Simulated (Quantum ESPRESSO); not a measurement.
# How Be2C absorbs and reflects light, part 2 of 3

Aim: the dielectric function of Be2C, and the optical constants that follow from it. The cell comes from an older database entry, whose edges can differ from later determinations, mostly by under a per cent.

Quantum ESPRESSO 7.5; DFT, PBE, plane waves with norm-conserving potentials (PseudoDojo), scalar-relativistic, independent-particle optical response without local fields and without the non-local commutator.

So far. Step 2 (Ground state): There is a gap, 1.32 eV on this mesh (points off the mesh can give less), so no carriers' term is needed.

The database entry behind the starting cell differs from later determinations by our own check (0.1 to 0.3 % short, probably kX units), so it need not match the best structure at ambient conditions.

### Step 3. Ground state with the final occupations

Level of this step: DFT, PBE, plane waves with norm-conserving potentials (PseudoDojo), scalar-relativistic, ground state (Quantum ESPRESSO).

The ground state once more, with the occupations that the first run showed to fit.

The input, scf.in:

```
&control
  calculation = 'scf'
  prefix = 'x'
  outdir = './tmp'
  pseudo_dir = './'
  verbosity = 'high'
/
&system
  ibrav = 0
  nat = 3
  ntyp = 2
  ecutwfc = 90
  occupations = 'fixed'
/
&electrons
  conv_thr = 1e-09
  electron_maxstep = 100
/
ATOMIC_SPECIES
  C 1.0 C.upf
  Be 1.0 Be.upf
CELL_PARAMETERS angstrom
  0.000000000000 2.165000000000 2.165000000000
  2.165000000000 0.000000000000 2.165000000000
  2.165000000000 2.165000000000 0.000000000000
ATOMIC_POSITIONS crystal
  C 0.000000000000 0.000000000000 0.000000000000
  Be 0.750000000000 0.750000000000 0.750000000000
  Be 0.250000000000 0.250000000000 0.250000000000
K_POINTS automatic
  9 9 9 0 0 0
```

Launch:

```console
$ mpirun -n 4 pw.x -nk 4 -in scf.in
```

Output:

```text
[banner, memory and clock lines left out]

     using ibrav=0 with symmetry is DISCOURAGED, use correct ibrav instead

     G-vector sticks info

     bravais-lattice index     =            0
     lattice parameter (alat)  =       5.7859  a.u.
     unit-cell volume          =     136.9621 (a.u.)^3
     number of atoms/cell      =            3
     number of atomic types    =            2
     number of electrons       =        12.00
     number of Kohn-Sham states=            6
     kinetic-energy cutoff     =      90.0000  Ry
     charge density cutoff     =     360.0000  Ry
     scf convergence threshold =      1.0E-09
     mixing beta               =       0.7000
     number of iterations used =            8  plain     mixing
     Exchange-correlation= PBE
                           (   1   4   3   4   0   0   0)

     celldm(1)=   5.785911  celldm(2)=   0.000000  celldm(3)=   0.000000
     celldm(4)=   0.000000  celldm(5)=   0.000000  celldm(6)=   0.000000

     crystal axes: (cart. coord. in units of alat)
               a(1) = (   0.000000   0.707107   0.707107 )
               a(2) = (   0.707107   0.000000   0.707107 )
               a(3) = (   0.707107   0.707107   0.000000 )

     reciprocal axes: (cart. coord. in units 2 pi/alat)
               b(1) = ( -0.707107  0.707107  0.707107 )
               b(2) = (  0.707107 -0.707107  0.707107 )
               b(3) = (  0.707107  0.707107 -0.707107 )

     ./C.upf
     Pseudo is Norm-conserving + core correction, Zval =  4.0
     Generated using ONCVPSP code by D. R. Hamann
     Using radial grid of 1248 points,  4 beta functions with:
                l(1) =   0
                l(2) =   0
                l(3) =   1
                l(4) =   1

     ./Be.upf
     Pseudo is Norm-conserving, Zval =  4.0
     Generated using ONCVPSP code by D. R. Hamann
     Using radial grid of 1358 points,  4 beta functions with:
                l(1) =   0
                l(2) =   0
                l(3) =   1
                l(4) =   1

     atomic species   valence    mass     pseudopotential
     C                 4.00     1.00000     C ( 1.00)
     Be                4.00     1.00000     Be( 1.00)

     48 Sym. Ops., with inversion, found

                                    s                        frac. trans.

     [... symmetry matrices left out ...]
   Cartesian axes

     site n.     atom                  positions (alat units)
         1        C      tau(   1) = (   0.0000000   0.0000000   0.0000000  )
         2        Be     tau(   2) = (   1.0606602   1.0606602   1.0606602  )
         3        Be     tau(   3) = (   0.3535534   0.3535534   0.3535534  )

   Crystallographic axes

     site n.     atom                  positions (cryst. coord.)
         1        C      tau(   1) = (  0.0000000  0.0000000  0.0000000  )
         2        Be     tau(   2) = (  0.7500000  0.7500000  0.7500000  )
         3        Be     tau(   3) = (  0.2500000  0.2500000  0.2500000  )

     number of k points=    35
                       cart. coord. in units 2pi/alat
        k(    1) = (   0.0000000   0.0000000   0.0000000), wk =   0.0027435
        k(    2) = (   0.0785674   0.0785674  -0.0785674), wk =   0.0219479
        k(    3) = (   0.1571348   0.1571348  -0.1571348), wk =   0.0219479
        k(    4) = (   0.2357023   0.2357023  -0.2357023), wk =   0.0219479
        k(    5) = (   0.3142697   0.3142697  -0.3142697), wk =   0.0219479
        k(    6) = (   0.1571348   0.0000000  -0.0000000), wk =   0.0164609
        k(    7) = (   0.2357023   0.0785674  -0.0785674), wk =   0.0658436
        k(    8) = (   0.3142697   0.1571348  -0.1571348), wk =   0.0658436
        k(    9) = (   0.3928371   0.2357023  -0.2357023), wk =   0.0658436
        k(   10) = (  -0.2357023  -0.3928371   0.3928371), wk =   0.0658436
        k(   11) = (  -0.1571348  -0.3142697   0.3142697), wk =   0.0658436
        k(   12) = (  -0.0785674  -0.2357023   0.2357023), wk =   0.0658436
        k(   13) = (  -0.0000000  -0.1571348   0.1571348), wk =   0.0329218
        k(   14) = (   0.3142697   0.0000000  -0.0000000), wk =   0.0164609
        k(   15) = (   0.3928371   0.0785674  -0.0785674), wk =   0.0658436
        k(   16) = (   0.4714045   0.1571348  -0.1571348), wk =   0.0658436
[...]
cryst. coord.
[...]
k(   28) = (   0.1111111   0.2222222  -0.4444444), wk =   0.1316872
        k(   29) = (   0.1111111   0.3333333   0.4444444), wk =   0.0658436
        k(   30) = (   0.1111111   0.3333333  -0.4444444), wk =   0.1316872
        k(   31) = (   0.1111111   0.3333333  -0.3333333), wk =   0.1316872
        k(   32) = (   0.1111111   0.3333333  -0.2222222), wk =   0.0658436
        k(   33) = (   0.1111111   0.4444444  -0.4444444), wk =   0.0658436
        k(   34) = (   0.1111111   0.4444444  -0.3333333), wk =   0.0658436
        k(   35) = (   0.2222222   0.4444444  -0.3333333), wk =   0.0658436

     Dense  grid:    15665 G-vectors     FFT dimensions: (  36,  36,  36)

     Initial potential from superposition of free atoms

     starting charge      11.9996, renormalised to      12.0000
     Starting wfcs are    8 randomized atomic wfcs

     Self-consistent Calculation

     iteration #  1     ecut=    90.00 Ry     beta= 0.70
     Davidson diagonalization with overlap

            49 MiB given to the printing process from OS
            14 MiB allocation reported by mallinfo(arena+hblkhd)
------------------
     ethr =  1.00E-02,  avg # of iterations =  2.3

     total energy              =     -67.76950434 Ry
     estimated scf accuracy    <       0.32626425 Ry

     iteration #  2     ecut=    90.00 Ry     beta= 0.70
     Davidson diagonalization with overlap

            57 MiB given to the printing process from OS
            19 MiB allocation reported by mallinfo(arena+hblkhd)
------------------
     ethr =  2.72E-03,  avg # of iterations =  3.0

     total energy              =     -67.89986496 Ry
     estimated scf accuracy    <       0.16275658 Ry

     iteration #  3     ecut=    90.00 Ry     beta= 0.70
     Davidson diagonalization with overlap

            58 MiB given to the printing process from OS
            19 MiB allocation reported by mallinfo(arena+hblkhd)
------------------
     ethr =  1.36E-03,  avg # of iterations =  2.0

     total energy              =     -67.91268102 Ry
     estimated scf accuracy    <       0.00899577 Ry

     iteration #  4     ecut=    90.00 Ry     beta= 0.70
     Davidson diagonalization with overlap

            58 MiB given to the printing process from OS
[...]
total energy              =     -67.91904899 Ry
     estimated scf accuracy    <       0.00038761 Ry

     iteration #  9     ecut=    90.00 Ry     beta= 0.70
     Davidson diagonalization with overlap

            60 MiB given to the printing process from OS
            22 MiB allocation reported by mallinfo(arena+hblkhd)
------------------
     ethr =  3.23E-06,  avg # of iterations =  2.0

     total energy              =     -67.91905872 Ry
     estimated scf accuracy    <       0.00009695 Ry

     iteration # 10     ecut=    90.00 Ry     beta= 0.70
     Davidson diagonalization with overlap

            61 MiB given to the printing process from OS
            23 MiB allocation reported by mallinfo(arena+hblkhd)
------------------
     ethr =  8.08E-07,  avg # of iterations =  2.0

     total energy              =     -67.91906893 Ry
     estimated scf accuracy    <       0.00003383 Ry

     iteration # 11     ecut=    90.00 Ry     beta= 0.70
     Davidson diagonalization with overlap

            61 MiB given to the printing process from OS
            23 MiB allocation reported by mallinfo(arena+hblkhd)
------------------
     ethr =  2.82E-07,  avg # of iterations =  1.0

     total energy              =     -67.91907191 Ry
     estimated scf accuracy    <       0.00003493 Ry

     iteration # 12     ecut=    90.00 Ry     beta= 0.70
     Davidson diagonalization with overlap

            61 MiB given to the printing process from OS
            23 MiB allocation reported by mallinfo(arena+hblkhd)
------------------
     ethr =  2.82E-07,  avg # of iterations =  1.0

     total energy              =     -67.91909458 Ry
     estimated scf accuracy    <       0.00003686 Ry

     iteration # 13     ecut=    90.00 Ry     beta= 0.70
     Davidson diagonalization with overlap

            61 MiB given to the printing process from OS
            23 MiB allocation reported by mallinfo(arena+hblkhd)
------------------
     ethr =  2.82E-07,  avg # of iterations =  2.0

     total energy              =     -67.91909413 Ry
     estimated scf accuracy    <       0.00010204 Ry

     iteration # 14     ecut=    90.00 Ry     beta= 0.70
     Davidson diagonalization with overlap

            61 MiB given to the printing process from OS
            23 MiB allocation reported by mallinfo(arena+hblkhd)
------------------
     ethr =  2.82E-07,  avg # of iterations =  1.0

     total energy              =     -67.91904695 Ry
     estimated scf accuracy    <       0.00009862 Ry

     iteration # 15     ecut=    90.00 Ry     beta= 0.70
     Davidson diagonalization with overlap

            61 MiB given to the printing process from OS
            23 MiB allocation reported by mallinfo(arena+hblkhd)
------------------
     ethr =  2.82E-07,  avg # of iterations =  2.8

     total energy              =     -67.91906319 Ry
     estimated scf accuracy    <       0.00000147 Ry

     iteration # 16     ecut=    90.00 Ry     beta= 0.70
     Davidson diagonalization with overlap

            61 MiB given to the printing process from OS
            23 MiB allocation reported by mallinfo(arena+hblkhd)
------------------
     ethr =  1.22E-08,  avg # of iterations =  2.0

     total energy              =     -67.91906550 Ry
     estimated scf accuracy    <       0.00000172 Ry

     iteration # 17     ecut=    90.00 Ry     beta= 0.70
     Davidson diagonalization with overlap

            61 MiB given to the printing process from OS
            23 MiB allocation reported by mallinfo(arena+hblkhd)
------------------
     ethr =  1.22E-08,  avg # of iterations =  2.8

     total energy              =     -67.91906197 Ry
     estimated scf accuracy    <       0.00000933 Ry

     iteration # 18     ecut=    90.00 Ry     beta= 0.70
     Davidson diagonalization with overlap

            61 MiB given to the printing process from OS
            23 MiB allocation reported by mallinfo(arena+hblkhd)
------------------
     ethr =  1.22E-08,  avg # of iterations =  3.0

     total energy              =     -67.91906282 Ry
     estimated scf accuracy    <       0.00000048 Ry

     iteration # 19     ecut=    90.00 Ry     beta= 0.70
     Davidson diagonalization with overlap

            61 MiB given to the printing process from OS
            23 MiB allocation reported by mallinfo(arena+hblkhd)
------------------
     ethr =  4.00E-09,  avg # of iterations =  2.1

     total energy              =     -67.91906298 Ry
     estimated scf accuracy    <          1.8E-09 Ry

     iteration # 20     ecut=    90.00 Ry     beta= 0.70
     Davidson diagonalization with overlap

            61 MiB given to the printing process from OS
            23 MiB allocation reported by mallinfo(arena+hblkhd)
------------------
     ethr =  1.50E-11,  avg # of iterations =  5.5

     total energy              =     -67.91906297 Ry
     estimated scf accuracy    <       0.00000015 Ry

     iteration # 21     ecut=    90.00 Ry     beta= 0.70
     Davidson diagonalization with overlap

            61 MiB given to the printing process from OS
            23 MiB allocation reported by mallinfo(arena+hblkhd)
------------------
     ethr =  1.50E-11,  avg # of iterations =  3.3

     total energy              =     -67.91906293 Ry
     estimated scf accuracy    <       0.00000007 Ry

     iteration # 22     ecut=    90.00 Ry     beta= 0.70
     Davidson diagonalization with overlap

            61 MiB given to the printing process from OS
            23 MiB allocation reported by mallinfo(arena+hblkhd)
------------------
     ethr =  1.50E-11,  avg # of iterations =  5.2

     total energy              =     -67.91906295 Ry
     estimated scf accuracy    <       0.00000002 Ry

     iteration # 23     ecut=    90.00 Ry     beta= 0.70
     Davidson diagonalization with overlap

            61 MiB given to the printing process from OS
            23 MiB allocation reported by mallinfo(arena+hblkhd)
------------------
     ethr =  1.50E-11,  avg # of iterations =  3.9

     End of self-consistent calculation

          k = 0.0000 0.0000 0.0000 (  1989 PWs)   bands (ev):

   -89.5108 -89.4746  -4.9223  10.1013  10.1013  10.1013

     occupation numbers
     1.0000   1.0000   1.0000   1.0000   1.0000   1.0000

          k = 0.0786 0.0786-0.0786 (  1983 PWs)   bands (ev):

   -89.5096 -89.4756  -4.7260   8.5413   9.7391   9.7391

     occupation numbers
     1.0000   1.0000   1.0000   1.0000   1.0000   1.0000

          k = 0.1571 0.1571-0.1571 (  1973 PWs)   bands (ev):

   -89.5064 -89.4787  -4.1469   5.9278   9.0892   9.0892

     occupation numbers
     1.0000   1.0000   1.0000   1.0000   1.0000   1.0000

          k = 0.2357 0.2357-0.2357 (  1994 PWs)   bands (ev):

   -89.5015 -89.4834  -3.2379   3.4731   8.5740   8.5740

     occupation numbers
     1.0000   1.0000   1.0000   1.0000   1.0000   1.0000

          k = 0.3143 0.3143-0.3143 (  1967 PWs)   bands (ev):

   -89.4955 -89.4892  -2.2646   1.6909   8.3089   8.3089

     occupation numbers
     1.0000   1.0000   1.0000   1.0000   1.0000   1.0000

          k = 0.1571 0.0000-0.0000 (  1973 PWs)   bands (ev):

   -89.5093 -89.4759  -4.6611   9.0080   9.0080   9.2659

     occupation numbers
     1.0000   1.0000   1.0000   1.0000   1.0000   1.0000

          k = 0.2357 0.0786-0.0786 (  1974 PWs)   bands (ev):

   -89.5069 -89.4782  -4.2111   6.8119   8.2402   9.0479

     occupation numbers
     1.0000   1.0000   1.0000   1.0000   1.0000   1.0000

     [... further k points left out ...]

     highest occupied level (ev):    10.1013

!    total energy              =     -67.91906295 Ry
     estimated scf accuracy    <          8.9E-11 Ry

     The total energy is the sum of the following terms:
     one-electron contribution =     -25.89994210 Ry
     hartree contribution      =       9.63708887 Ry
     xc contribution           =     -14.22654820 Ry
     ewald contribution        =     -37.42966153 Ry

     convergence has been achieved in  23 iterations

     XML data file, charge density, pseudopotentials, collected wavefunctions

                                        0.00s GPU  (     728 calls)
```

Elapsed: 8.6 s, on 4 MPI ranks of Intel Xeon Platinum 8175M at 2.50GHz (Skylake/Cascade Lake), shared host; peak memory 0.06 GiB; 31 s of CPU time.

### Step 4. Bands on the whole mesh, 12×12×12

At the fixed density, many empty bands are solved on the mesh of the response, since the spectrum sums over them.

This step: DFT, PBE, plane waves with norm-conserving potentials (PseudoDojo), scalar-relativistic, bands at fixed density (Quantum ESPRESSO 7.5).

nscf.in, as its differences from scf.in of step 3:

```diff
@@ -1,3 +1,3 @@
 &control
-  calculation = 'scf'
+  calculation = 'nscf'
   prefix = 'x'
@@ -5,3 +5,2 @@
   pseudo_dir = './'
-  verbosity = 'high'
 /
@@ -13,2 +12,5 @@
   occupations = 'fixed'
+  nbnd = 17
+  nosym = .true.
+  noinv = .true.
 /
@@ -17,2 +19,3 @@
   electron_maxstep = 100
+  diago_full_acc = .true.
 /
@@ -30,2 +33,2 @@
 K_POINTS automatic
-  9 9 9 0 0 0
+  12 12 12 0 0 0
```

Launch:

```console
$ mpirun -n 4 pw.x -nk 4 -in nscf.in
```

Output:

```text
[banner, memory and clock lines left out]

     Atomic positions and unit cell read from directory:

     G-vector sticks info

     bravais-lattice index     =            0
     lattice parameter (alat)  =       5.7859  a.u.
     unit-cell volume          =     136.9621 (a.u.)^3
     number of atoms/cell      =            3
     number of atomic types    =            2
     number of electrons       =        12.00
     number of Kohn-Sham states=           17
     kinetic-energy cutoff     =      90.0000  Ry
     charge density cutoff     =     360.0000  Ry
     Exchange-correlation= PBE
                           (   1   4   3   4   0   0   0)

     celldm(1)=   5.785911  celldm(2)=   0.000000  celldm(3)=   0.000000
     celldm(4)=   0.000000  celldm(5)=   0.000000  celldm(6)=   0.000000

     crystal axes: (cart. coord. in units of alat)
               a(1) = (   0.000000   0.707107   0.707107 )
               a(2) = (   0.707107   0.000000   0.707107 )
               a(3) = (   0.707107   0.707107   0.000000 )

     reciprocal axes: (cart. coord. in units 2 pi/alat)
               b(1) = ( -0.707107  0.707107  0.707107 )
               b(2) = (  0.707107 -0.707107  0.707107 )
               b(3) = (  0.707107  0.707107 -0.707107 )

     ./C.upf
     Pseudo is Norm-conserving + core correction, Zval =  4.0
     Generated using ONCVPSP code by D. R. Hamann
     Using radial grid of 1248 points,  4 beta functions with:
                l(1) =   0
                l(2) =   0
                l(3) =   1
                l(4) =   1

     ./Be.upf
     Pseudo is Norm-conserving, Zval =  4.0
     Generated using ONCVPSP code by D. R. Hamann
     Using radial grid of 1358 points,  4 beta functions with:
                l(1) =   0
                l(2) =   0
                l(3) =   1
                l(4) =   1

     atomic species   valence    mass     pseudopotential
     C                 4.00     1.00000     C ( 1.00)
     Be                4.00     1.00000     Be( 1.00)

     No symmetry found

   Cartesian axes

     site n.     atom                  positions (alat units)
         1        C      tau(   1) = (   0.0000000   0.0000000   0.0000000  )
         2        Be     tau(   2) = (   1.0606602   1.0606602   1.0606602  )
         3        Be     tau(   3) = (   0.3535534   0.3535534   0.3535534  )

     number of k points=  1728

     Number of k-points >= 100: set verbosity='high' to print them.

     Dense  grid:    15665 G-vectors     FFT dimensions: (  36,  36,  36)

     The potential is recalculated from file :

     Starting wfcs are    8 randomized atomic wfcs +    9 random wfcs

     Band Structure Calculation
     Davidson diagonalization with overlap

     ethr =  8.33E-12,  avg # of iterations = 28.5

     End of band structure calculation

     Number of k-points >= 100: set verbosity='high' to print the bands.

     highest occupied, lowest unoccupied level (ev):    10.1013   11.2769

     XML data file, pseudopotentials, collected wavefunctions

                                        0.00s GPU  (   13410 calls)

[... left out ...]
ulation
     Davidson diagonalization with overlap

     ethr =  8.33E-12,  avg # of iterations = 28.5

     End of band structure calculation

     Number of k-points >= 100: set verbosity='high' to print the bands.

     highest occupied, lowest unoccupied level (ev):    10.1013   11.2769

     XML data file, pseudopotentials, collected wavefunctions

                                        0.00s GPU  (   13410 calls)
```

Wall time 3.3 min (4 MPI ranks); peak memory 0.06 GiB; 13 min of CPU time.

[end of part 2 of 3]

[Machine, clock, banner and «Message from routine» lines are left out of the logs.]

[Logs are printed without paths, hosts, clocks, repeated set-up lines and the standing remarks that a program may print on its own settings, such as how far it seeks lower states.]

[Hosts, paths, dates, database ids (printed as entryN), source tags and the programs' standing remarks are cut or masked in the printed files.]
